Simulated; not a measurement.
**Charge state −1 of Sb_C in SiC (F-43m)**

Aim: the structure, spin and electronic states of Sb_C in SiC (F-43m) with charge −1. The model is a cell of 54 host atoms with 1 C taken out and 1 Sb put in.

Program: an electronic-structure code. Level of theory: plane-wave PAW DFT, r2SCAN; relaxation and single points of a defect supercell at fixed charge in a uniform background. Results are calculated unless marked as measured.

### Step 1. The structure

The cell holds 54 atoms: 27 Si, 26 C and 1 Sb. Cell: a = 9.242 Å, b = 9.242 Å, c = 9.242 Å, α = 60.0°, β = 60.0°, γ = 60.0°. It derives from SiC (space group F-43m). Nearest the centre at fractional (0.417, 0.417, 0.417): Sb28 at 0.00 Å, Si29 at 1.89 Å, Si33 at 1.89 Å, Si45 at 1.89 Å, Si27 at 1.89 Å, C46 at 3.08 Å, C34 at 3.08 Å, C16 at 3.08 Å. The cell carries charge −1.

Structure file:

```xyz
54
Lattice="0.0000 6.5349 6.5349 6.5349 0.0000 6.5349 6.5349 6.5349 0.0000" Properties=species:S:1:pos:R:3 pbc="T T T"
Si    0.0000    0.0000    0.0000
C     1.0891    1.0891    1.0891
Si    2.1783    2.1783    0.0000
C     3.2674    3.2674    1.0891
Si    4.3566    4.3566    0.0000
C     5.4457    5.4457    1.0891
Si    2.1783    0.0000    2.1783
C     3.2674    1.0891    3.2674
Si    4.3566    2.1783    2.1783
C     5.4457    3.2674    3.2674
Si    6.5349    4.3566    2.1783
C     7.6240    5.4457    3.2674
Si    4.3566    0.0000    4.3566
C     5.4457    1.0891    5.4457
Si    6.5349    2.1783    4.3566
C     7.6240    3.2674    5.4457
Si    8.7132    4.3566    4.3566
C     9.8023    5.4457    5.4457
Si    0.0000    2.1783    2.1783
C     1.0891    3.2674    3.2674
Si    2.1783    4.3566    2.1783
C     3.2674    5.4457    3.2674
Si    4.3566    6.5349    2.1783
C     5.4457    7.6240    3.2674
Si    2.1783    2.1783    4.3566
C     3.2674    3.2674    5.4457
Si    4.3566    4.3566    4.3566
Sb    5.4457    5.4457    5.4457
Si    6.5349    6.5349    4.3566
C     7.6240    7.6240    5.4457
Si    4.3566    2.1783    6.5349
C     5.4457    3.2674    7.6240
Si    6.5349    4.3566    6.5349
C     7.6240    5.4457    7.6240
Si    8.7132    6.5349    6.5349
C     9.8023    7.6240    7.6240
Si    0.0000    4.3566    4.3566
C     1.0891    5.4457    5.4457
Si    2.1783    6.5349    4.3566
C     3.2674    7.6240    5.4457
Si    4.3566    8.7132    4.3566
C     5.4457    9.8023    5.4457
Si    2.1783    4.3566    6.5349
C     3.2674    5.4457    7.6240
Si    4.3566    6.5349    6.5349
C     5.4457    7.6240    7.6240
Si    6.5349    8.7132    6.5349
C     7.6240    9.8023    7.6240
Si    4.3566    4.3566    8.7132
C     5.4457    5.4457    9.8023
Si    6.5349    6.5349    8.7132
C     7.6240    7.6240    9.8023
Si    8.7132    8.7132    8.7132
C     9.8023    9.8023    9.8023
```

Screening for the image-charge correction: ε∞ = 7.06, ε0 = 10.43, computed on the host (DFPT, PBEsol, on the r2SCAN cell), and a cell off the functional's own equilibrium shifts the ionic part.

The cell's shortest repeat is 9.2 Å.

The run is spin-polarised, with the moment locked to 2 μB.

### Step 2. Geometry, r2SCAN

Random displacements of about 0.05 Å break the site symmetry at the start, so that the relaxation can reach a distorted minimum if there is one. Forces are taken on a 2×2×2 shifted mesh. The cell holds 1 electron more than the neutral one, with a uniform background that keeps it neutral on the whole. The moment is locked at 2 μB to get this spin state; other moments, where tried, are runs of their own.

File qm1_M2.relax/input.yaml:

```yaml
crystal:
  lattice:
    - [0.0, 2.17829624, 2.17829624]
    - [2.17829624, 0.0, 2.17829624]
    - [2.17829624, 2.17829624, 0.0]
  atoms:
    - { symbol: Si, position: [0.0, 0.0, 0.0] }
    - { symbol: C, position: [0.25, 0.25, 0.25] }
  supercell: [3, 3, 3]
  defects: [{ substitution: { at: 27, symbol: Sb } }]
total_charge: -1
basis:
  ecutwfc: 500
  xc_grid: 2
hamiltonian:
  xc: r2scan
  pseudopotentials: { kind: paw, paw: { folder: soft_1 } }
kpoints:
  mp_grid: { grid: [2, 2, 2], shift: [0.5, 0.5, 0.5] }
magnetization:
  spin_polarized: true
  initial_magnetization: 2
  spin_locking: { lock_magnetization: hard }
scf:
  occupations: { method: fixed }
  max_iter: 80
output:
  forces: true
  charged_corrections: { epsilon: 7.06, static_epsilon: 10.43 }
relax:
  f_tol: 0.02
  max_steps: 80
  random_displacement: { amplitude: 0.05, seed: 2906 }
checkpoint:
  write: "../qm1_M2.relax.run"
  compress: false
  write_wavefunctions: true
  write_every: 100000
```

On the command line:

```
> dft run input.yaml --threads 4 --pin off --max-ram 7536MiB --backend cpu --events-out ev --progress --plain --runs-dir out
```

Numbers of over 12 decimals in the logs are rounded to 6 here.

The log of the run:

```text
[... repeated set-up lines and file paths are left out, and long positions are rounded to six places ...]
Warning: This run holds its total moment fixed (magnetization.spin_locking.lock_magnetization: hard) and mixes its density by anderson or broyden (scf.mixing.algorithm, typed or taken by auto). [...]
Engine: dft, x86_64-unknown-linux-gnu
Pseudopotentials: kind: paw
Pseudopotential: Si, paw, valence charge 4, recommended cutoff 500 eV (meta_gga), soft_1/Si.paw
Pseudopotential: C, paw, valence charge 4, recommended cutoff 500 eV (meta_gga), soft_1/C.paw
Pseudopotential: Sb, paw, valence charge 15, recommended cutoff 500 eV (meta_gga), soft_1/Sb.paw
Functional definition: r2SCAN
  parameter k0 = 0.174
  parameter k1 = 0.065
  parameter a1 = 4.9479
  exchange = r2scan_x(k0 = k0, k1 = k1, a1 = a1)
  correlation = r2scan_c
Crystal: 54 atoms, lattice volume = 558.142 Å³
Basis set: ecut = 500 eV, 14163 PW (Γ), exchange–correlation on 144×144×144 points (8 copies of the dense FFT grid, shifted against one another)
Bands: 169, of which v1, the nominal top of the filled ones, is band 114 counted from 1 (113 counted from 0)
Symmetry: 1 space group operations
k-points: 4 of 8 (time reversal used)
Non-local potential: Si, projectors of the file, l = 0: 2, l = 1: 2, l = 2: 1
Non-local potential: C, projectors of the file, l = 0: 2, l = 1: 2, l = 2: 1
Non-local potential: Sb, projectors of the file, l = 0: 2, l = 1: 2, l = 2: 2, l = 3: 1
PAW form: soft (Blöchl's): semilocal exchange-correlation on the pseudo side does not see the compensation charge
PAW frozen core: Si, regenerated for the run's functional (the file was generated under x = pbe(κ = 0.804, μ = 0.219515), c = pbe(β = 0.066725))
PAW frozen core: C, regenerated for the run's functional (the file was generated under x = pbe(κ = 0.804, μ = 0.219515), c = pbe(β = 0.066725))
PAW frozen core: Sb, regenerated for the run's functional (the file was generated under x = pbe(κ = 0.804, μ = 0.219515), c = pbe(β = 0.066725))
PAW one-centre angular grid: Si, 302 points (default); XC on 160 Gauss nodes
PAW one-centre angular grid: C, 302 points (default); XC on 219 of its mesh's 2255 points in the sphere
PAW one-centre angular grid: Sb, 590 points (default); XC on 160 Gauss nodes
Initial density: superposition of atomic densities (chi_scale 0.1, normalization cell)
Starting moments: Σ|m| = 2 μB on 54 of 54 sites
Initial wavefunctions: pseudopotential atomic-orbital guess
Functional: x = r2scan, c = r2scan; τ floored in thin density (d = 2e-4 eV/Å³)
SCF iter   1: F=—  HF=-30309.473727 eV  |F-HF|=—  |Δ(HF+E_count)|=         —  Δρ=7.13e-2 (↑6.92e-2 ↓7.13e-2)  dr2=1.37e2  dr2_τ=3.67e0  dr2_m=2.02e-2  M=2.000 μB ∫|m|=2.000 μB  β_m=1.20  ethr=3.10e-3  ⟨swp⟩=5.0  Hψ=4680  notcnv=0  defer=406
preconditioner: auto → Resta (q_TF=auto, 2.350 Å⁻¹)  ε∞=3.9  [insulator: Δε(μ)=0.165 eV  Ē_g=13.673 eV  n_scr=112 (ndim 8)  ℏωp=23.2 eV  f_vac=0.000  ε∞_Penn≈3.9]
spin=Collinear: Resta preconditioning applied to the charge; magnetization (m = ρ↑ − ρ↓) channel mixes plain (no charge-response kernel on spin).
SCF iter   2: F=—  HF=-30283.813741 eV  |F-HF|=—  |Δ(HF+E_count)|=    2.57e1  Δρ=4.12e-2 (↑4.11e-2 ↓4.12e-2)  dr2=4.47e1  dr2_τ=1.84e-1  dr2_m=8.72e-4  M=2.000 μB ∫|m|=2.024 μB  β_m=1.20  ethr=3.10e-3  ⟨swp⟩=3.0  Hψ=2348  notcnv=0  defer=416  κ⁻¹=1.0e0(r=1)
SCF iter   3: F=—  HF=-30275.555187 eV  |F-HF|=—  |Δ(HF+E_count)|=    8.26e0  Δρ=1.58e-2 (↑1.58e-2 ↓1.58e-2)  dr2=3.87e0  dr2_τ=1.70e-2  dr2_m=2.06e-4  M=2.000 μB ∫|m|=2.071 μB  β_m=1.20  ethr=3.10e-3  ⟨swp⟩=3.0  Hψ=2124  notcnv=0  defer=413  κ⁻¹=6.2e-2(r=2)
SCF iter   4: F=—  HF=-30275.919336 eV  |F-HF|=—  |Δ(HF+E_count)|=   3.64e-1  Δρ=1.04e-2 (↑1.04e-2 ↓1.03e-2)  dr2=1.39e0  dr2_τ=7.17e-3  dr2_m=5.67e-5  M=2.000 μB ∫|m|=2.067 μB  β_m=1.20  ethr=1.70e-3  ⟨swp⟩=3.0  Hψ=2025  notcnv=0  defer=420  κ⁻¹=3.7e-3(r=3)
SCF iter   5: F=—  HF=-30276.154085 eV  |F-HF|=—  |Δ(HF+E_count)|=   2.35e-1  Δρ=1.21e-3 (↑1.21e-3 ↓1.20e-3)  dr2=3.60e-2  dr2_τ=4.02e-4  dr2_m=1.10e-4  M=2.000 μB ∫|m|=2.058 μB  β_m=1.20  ethr=6.11e-4  ⟨swp⟩=2.8  Hψ=1867  notcnv=0  defer=419  κ⁻¹=7.2e-5(r=4)
SCF iter   6: F=—  HF=-30276.151506 eV  |F-HF|=—  |Δ(HF+E_count)|=   2.58e-3  Δρ=7.92e-4 (↑7.92e-4 ↓7.92e-4)  dr2=1.35e-2  dr2_τ=6.27e-5  dr2_m=8.16e-6  M=2.000 μB ∫|m|=2.056 μB  β_m=1.20  ethr=1.58e-5  ⟨swp⟩=3.4  Hψ=1820  notcnv=0  defer=424  κ⁻¹=7.2e-5(r=5)
SCF iter   7: F=—  HF=-30276.153248 eV  |F-HF|=—  |Δ(HF+E_count)|=   1.74e-3  Δρ=3.30e-4 (↑3.30e-4 ↓3.11e-4)  dr2=2.03e-3  dr2_τ=8.26e-6  dr2_m=1.58e-5  M=2.000 μB ∫|m|=2.057 μB  β_m=1.20  ethr=5.94e-6  ⟨swp⟩=3.4  Hψ=1910  notcnv=0  defer=424  κ⁻¹=3.4e-6(r=6)
SCF iter   8: F=—  HF=-30276.153204 eV  |F-HF|=—  |Δ(HF+E_count)|=   4.42e-5  Δρ=2.16e-4 (↑2.11e-4 ↓2.16e-4)  dr2=7.27e-4  dr2_τ=3.43e-6  dr2_m=4.03e-6  M=2.000 μB ∫|m|=2.057 μB  β_m=1.20  ethr=8.88e-7  ⟨swp⟩=2.0  Hψ=2260  notcnv=0  defer=424  κ⁻¹=2.4e-6(r=7)
SCF iter   9: F=—  HF=-30276.153445 eV  |F-HF|=—  |Δ(HF+E_count)|=   2.41e-4  Δρ=4.87e-5 (↑3.79e-5 ↓4.87e-5)  dr2=2.95e-5  dr2_τ=2.44e-7  dr2_m=1.30e-6  M=2.000 μB ∫|m|=2.058 μB  β_m=1.20  ethr=3.19e-7  ⟨swp⟩=2.0  Hψ=1866  notcnv=0  defer=424  κ⁻¹=3.4e-7(r=8)
SCF iter  10: F=—  HF=-30276.153459 eV  |F-HF|=—  |Δ(HF+E_count)|=   1.38e-5  Δρ=2.23e-5 (↑2.23e-5 ↓2.15e-5)  dr2=8.31e-6  dr2_τ=3.75e-8  dr2_m=7.57e-8  M=2.000 μB ∫|m|=2.057 μB  β_m=1.20  ethr=4.39e-9  ⟨swp⟩=5.0  Hψ=4288  notcnv=0  κ⁻¹=1.6e-7(r=8)
SCF iter  11: F=—  HF=-30276.153455 eV  |F-HF|=—  |Δ(HF+E_count)|=   3.42e-6  Δρ=1.06e-5 (↑1.06e-5 ↓1.03e-5)  dr2=1.81e-6  dr2_τ=1.14e-8  dr2_m=7.35e-8  M=2.000 μB ∫|m|=2.057 μB  β_m=1.20  ethr=3.65e-9  ⟨swp⟩=4.0  Hψ=3847  notcnv=0  κ⁻¹=4.8e-7(r=8)
SCF iter  12: F=-30276.153456 eV  HF=-30276.153455 eV  |F-HF|=9.91e-8  |Δ(HF+E_count)|=   8.15e-8  Δρ=5.15e-6 (↑5.15e-6 ↓5.02e-6)  dr2=3.79e-7  dr2_τ=2.78e-9  dr2_m=3.11e-9  M=2.000 μB ∫|m|=2.057 μB  ethr=7.95e-10  ⟨swp⟩=3.5  Hψ=3173  notcnv=0
SCF 1 converged in 12 iterations: F = -30276.153456 eV  dr2 = 3.79e-7
  greatest PAW one-centre occupation: 0.996 electrons in one spin orbital (limit 2), on the Sb atom at site 27 (counted from 0), in its partial waves of l = 2
relax step   1: F+E_penalty+E_count = -30276.15345552 eV  Δ(F+E_penalty+E_count) = +0.000e0 eV  max|allowed force component| = 1.537e1 eV/Å  Δτ_max = 0.0000 Å  (12 SCF iters, dr2 threshold 1.00e-5 eV, accepted)
[... the SCF cycles and remarks between the steps are left out from here to the last step ...]
[...]
SCF iter   2: F=—  HF=-30292.140809 eV  |F-HF|=—  |Δ(HF+E_count)|=   1.82e-4  Δρ=1.20e-4 (↑1.20e-4 ↓1.10e-4)  dr2=3.03e-4  dr2_τ=3.00e-7  dr2_m=1.44e-6  M=2.000 μB ∫|m|=2.065 μB  β_m=1.20  ethr=2.61e-7  ⟨swp⟩=2.0  Hψ=2100  notcnv=0  defer=423  κ⁻¹=1.0e0(r=1)
SCF iter   3: F=—  HF=-30292.140757 eV  |F-HF|=—  |Δ(HF+E_count)|=   5.24e-5  Δρ=6.78e-5 (↑6.45e-5 ↓6.78e-5)  dr2=9.41e-5  dr2_τ=1.14e-7  dr2_m=1.46e-7  M=2.000 μB ∫|m|=2.065 μB  β_m=1.20  ethr=1.33e-7  ⟨swp⟩=2.4  Hψ=1704  notcnv=0  defer=423  κ⁻¹=1.9e-1(r=2)
SCF iter   4: F=—  HF=-30292.140526 eV  |F-HF|=—  |Δ(HF+E_count)|=   2.31e-4  Δρ=2.41e-5 (↑2.07e-5 ↓2.41e-5)  dr2=9.00e-6  dr2_τ=3.09e-8  dr2_m=2.67e-7  M=2.000 μB ∫|m|=2.065 μB  β_m=1.20  ethr=4.13e-8  ⟨swp⟩=2.0  Hψ=1567  notcnv=0  defer=396  κ⁻¹=1.9e-2(r=3)
SCF iter   5: F=—  HF=-30292.140530 eV  |F-HF|=—  |Δ(HF+E_count)|=   3.40e-6  Δρ=1.17e-5 (↑1.13e-5 ↓1.17e-5)  dr2=2.59e-6  dr2_τ=6.44e-9  dr2_m=4.90e-9  M=2.000 μB ∫|m|=2.065 μB  β_m=1.20  ethr=3.95e-9  ⟨swp⟩=2.5  Hψ=1838  notcnv=0  defer=397  κ⁻¹=2.2e-3(r=4)
SCF iter   6: F=—  HF=-30292.140530 eV  |F-HF|=—  |Δ(HF+E_count)|=   6.03e-7  Δρ=4.50e-6 (↑4.50e-6 ↓4.09e-6)  dr2=2.73e-7  dr2_τ=1.35e-9  dr2_m=1.03e-8  M=2.000 μB ∫|m|=2.065 μB  β_m=1.20  ethr=1.13e-9  ⟨swp⟩=2.0  Hψ=1623  notcnv=0  defer=397  κ⁻¹=3.8e-4(r=5)
SCF iter   7: F=—  HF=-30292.140530 eV  |F-HF|=—  |Δ(HF+E_count)|=   1.68e-7  Δρ=2.39e-6 (↑2.39e-6 ↓2.25e-6)  dr2=9.99e-8  dr2_τ=3.20e-10  dr2_m=1.74e-9  M=2.000 μB ∫|m|=2.065 μB  β_m=1.20  ethr=4.39e-11  ⟨swp⟩=4.5  Hψ=4081  notcnv=0  κ⁻¹=1.5e-4(r=6)
SCF iter   8: F=-30292.140530 eV  HF=-30292.140530 eV  |F-HF|=5.13e-9  |Δ(HF+E_count)|=   4.89e-8  Δρ=8.54e-7 (↑8.48e-7 ↓8.54e-7)  dr2=1.46e-8  dr2_τ=5.37e-11  dr2_m=2.12e-10  M=2.000 μB ∫|m|=2.065 μB  ethr=4.38e-11  ⟨swp⟩=4.1  Hψ=3825  notcnv=0
SCF 7 converged in 8 iterations: F = -30292.140530 eV  dr2 = 1.46e-8
relax step   7: F+E_penalty+E_count = -30292.14053033 eV  Δ(F+E_penalty+E_count) = -7.509e-4 eV  max|allowed force component| = 1.283e-2 eV/Å  Δτ_max = 0.0074 Å  (8 SCF iters, accepted)
NSCF: frozen V_eff on 4 k-points
the band table was solved once a step of the walk had ended and its energy, with any forces and stress, was formed, with the checks that follow a solve (7947 applications of the Hamiltonian). They found nothing against the state; [...]
iter 1 solved again at ethr=6.40e-12 eV; its pass at ethr=3.10e-3 eV (dr2=1.46e-8 eV) is discarded
SCF iter   1: F=—  HF=-30292.140530 eV  |F-HF|=—  |Δ(HF+E_count)|=         —  Δρ=8.55e-7 (↑8.48e-7 ↓8.55e-7)  dr2=1.46e-8  dr2_τ=5.35e-11  dr2_m=2.12e-10  M=2.000 μB ∫|m|=2.065 μB  β_m=1.20  ethr=6.40e-12  ⟨swp⟩=1.0  Hψ=3776  notcnv=0
SCF iter   2: F=-30292.140530 eV  HF=-30292.140530 eV  |F-HF|=3.87e-9  |Δ(HF+E_count)|=   3.95e-9  Δρ=6.49e-7 (↑6.49e-7 ↓6.29e-7)  dr2=8.17e-9  dr2_τ=2.19e-11  dr2_m=1.63e-11  M=2.000 μB ∫|m|=2.065 μB  ethr=6.40e-12  ⟨swp⟩=3.0  Hψ=2751  notcnv=0
SCF 8 converged in 2 iterations: F = -30292.140530 eV  dr2 = 8.17e-9
NSCF: frozen V_eff on 4 k-points
the band table was solved once a step of the walk had ended and its energy, with any forces and stress, was formed, with the checks that follow a solve (5017 applications of the Hamiltonian). They found nothing against the state; [...]
SCF converged after 2 iterations
Stability not checked: this state was not tested for a lower state beside it, because the mixer in use, unlike msr1, does not test its closes by its own steps (another_mixer; see scf.mixing.algorithm and scf.lower_state_search)
Magnetization: 2.0000 μB (115.0000 up, 113.0000 down)
Absolute magnetization: 2.0665 μB (∫|ρ↑−ρ↓|, with the PAW one-centre terms)
Spin contamination: 0.0095 ħ² per cell (⟨S²⟩ above its minimum at these occupations)
Per-site moments (μB) at R_I (Å): [(0.00581712, 0.776992), (0.00647186, 0.776992), (0.00983472, 0.758891), [... 51 left out ...]
Free energy (F): -30292.140530 eV
Harris-Foulkes:  -30292.140530 eV  (|F-HF|=3.87e-9)
Internal energy: -30292.140530 eV  (E = F + TS)
E sigma→0 (E₀):  -30292.140530 eV
Fermi energy:    12.319190 (↑ 12.657733, ↓ 10.588670) eV
--- Per-component energies (eV) ---
  E_band       = 631.126158
  E_kinetic    = 3749.716827
  E_local      = -4207.737553  (includes V_loc(G=0)·N_el)
  E_nonlocal   = 1570.471277
  E_hartree    = 1620.371670
  E_xc         = -2808.033447
  E_vxc        = -3248.450975  (∫ρ·V_xc dr)
  E_paw        = -21210.907770  (= ΣΔE_a)
  E_vpaw       = -626.008125  (= ΣTr[D̂ρ^β])
  E_aug_tail   = 0.000424  (compensation charges beyond the density's cutoff)
  E_vtau       = 152.391138  (kinetic-family band-sum trace: ∫τ·v_τ [+ j·A + Jᵃ·Aᵃ] dr)
  E_ewald      = -9003.820200
  E_core_change = -2.201758  (= ΣΔE_core)
  E_smearing   = -0.000000  (= −TS)
  E_closure    = -0.000000  (closes the sum)
  E_deformation_potential = -18.671459  (in the stress; not in F)
  Σ components = -30292.140530   (vs F -30292.140530, Δ=0.00e0)
--- Forces (eV/Å), atoms counted from 1 ---
  atom   1  Si     0.00018577    -0.00083763    -0.00263945
  atom   2  C      0.00515221    -0.00259131     0.00099380
  [... 9 atoms left out ...]
  atom  12  C      0.00030773    -0.00113137    -0.00222453
  [... 3 atoms left out ...]
  atom  16  C      0.00249940    -0.00320629     0.00214128
  [... 10 atoms left out ...]
  atom  27  Si    -0.01282933    -0.00923791    -0.00686729
  atom  28  Sb     0.00173683     0.00435252     0.01084629
  atom  29  Si     0.00887067     0.00978029    -0.00397333
  atom  30  C     -0.00110555    -0.00077948     0.00185408
  [... 2 atoms left out ...]
  atom  33  Si    -0.00096579    -0.00049813     0.00920416
  atom  34  C     -0.00142229    -0.00329984    -0.00015856
  [... 10 atoms left out ...]
  atom  45  Si     0.00142009    -0.00377900     0.00115184
  atom  46  C     -0.00755007    -0.00065097    -0.00038165
  [... 8 atoms left out ...]
  max |Σ_I F_I| component: 1.59e-3 eV/Å
--- Charged-cell corrections in eV (Makov–Payne, q = -1.000 e, ε = 10.430) ---
  F (periodic)     = -30292.140530  (uncorrected; the corrections below are reported, never added to it)
  E_corr1          = +0.242156  (monopole, q²α_M/2εL)
  F Makov-Payne    = -30291.898374  (F + E_corr1; no measured alignment; for a localised charge, not one spread in a band: unchecked)
  no potential alignment in this run, which stands beside a crystal: run the host's input off dft write-host-input, and read the two finished runs by dft place-levels (neither reads a slab, a wire or a sheet, whose cell leaves a vacuum)
--- Band table (eV; the first three rows and the last of 8) ---
  k-point 0 ↑: bands = ["-17.9537", "-17.9437", "-17.9205", "-17.8564", [... 161 left out ...] "18.5980", "18.8051", "18.8084", "18.9426"]
  k-point 1 ↑: bands = ["-17.9537", "-17.9437", "-17.9205", "-17.8564", [... 161 left out ...] "18.5908", "18.6127", "18.7015", "18.7405"]
  [... further k-points left out ...]
--- Relaxed structure (7 steps of the walk, 7 accepted, 0 SCFs on fresh bases) ---
  F+E_penalty+E_count = -30292.14053033 eV   max|allowed force component| = 1.283e-2 eV/Å
  atoms:
    - { symbol: Si, position: [9.119654204304837e-5, -0.000193, 0.000241] }
    - { symbol: C, position: [0.083589, 0.082865, 0.083309] }
    [... 9 atoms left out ...]
    - { symbol: C, position: [0.075925, 0.417262, 0.756599] }
    [... 3 atoms left out ...]
    - { symbol: C, position: [0.075888, 0.756166, 0.417718] }
    [... 10 atoms left out ...]
    - { symbol: Si, position: [0.310720, 0.311008, 0.311457] }
    - { symbol: Sb, position: [0.416672, 0.411818, 0.412184] }
    - { symbol: Si, position: [0.317120, 0.317726, 0.715620] }
    - { symbol: C, position: [0.416767, 0.417088, 0.757144] }
    [... 2 atoms left out ...]
    - { symbol: Si, position: [0.317056, 0.715300, 0.318144] }
    - { symbol: C, position: [0.416779, 0.756697, 0.417549] }
    [... 10 atoms left out ...]
    - { symbol: Si, position: [0.721480, 0.315292, 0.315783] }
    - { symbol: C, position: [0.756164, 0.417664, 0.418123] }
    [... 8 atoms left out ...]
```

Run time: 8.2 min. Hardware: 4 threads of Intel Xeon Platinum 8259CL at 2.50GHz (Skylake/Cascade Lake), shared host; peak memory 3.5 GiB; 30 min of CPU time.

The steps of the relaxation:

```tsv
step	energy less that of the first step (eV)	largest force component (eV/Å)
1	0.0000	15.3663
2	-11.0688	6.2725
3	-15.7284	1.0057
4	-15.9516	0.3440
5	-15.9797	0.1617
6	-15.9863	0.0518
7	-15.9871	0.0128
```

The atoms that moved most (Å, from the sites as typed, ahead of the random displacement, the mean shift of all atoms taken out):

```tsv
atom	dx	dy	dz	length
Si27	-0.289	-0.291	-0.291	0.503
Si45	-0.232	0.243	0.243	0.415
Si33	0.219	-0.206	0.214	0.369
Si29	0.218	0.214	-0.205	0.368
C26	-0.047	-0.049	0.036	0.077
C22	-0.047	0.036	-0.049	0.077
C10	0.035	-0.048	-0.048	0.076
Sb28	-0.061	-0.029	-0.029	0.074
```

The largest force component ends at 0.0128 eV/Å, within the tolerance of 0.02 eV/Å. The energy fell by 15.99 eV, counted from the randomly displaced start.

Neighbours of Sb28 at the end:

```tsv
atom	distance (Å)
Si29	2.291
Si33	2.291
Si45	2.302
Si27	2.320
C26	3.085
C22	3.085
C10	3.108
C44	3.123
C40	3.124
C32	3.141
C24	3.142
C16	3.167
C12	3.167
```

(Part 1 of 2 ends here.)

[Logs are printed without paths, hosts, clocks, repeated set-up lines and the standing remarks that a program may print on its own settings, such as how far it seeks lower states.]

[Hosts, paths, dates, database ids (printed as entryN), source tags and the programs' standing remarks are cut or masked in the printed files.]

[A defect's name tells the site on which it was built; relaxed atoms can leave that site.]

[For some hosts the program warned that the k-mesh of the response run may be too coarse for force constants and the static dielectric constant; such warnings are not shown here.]
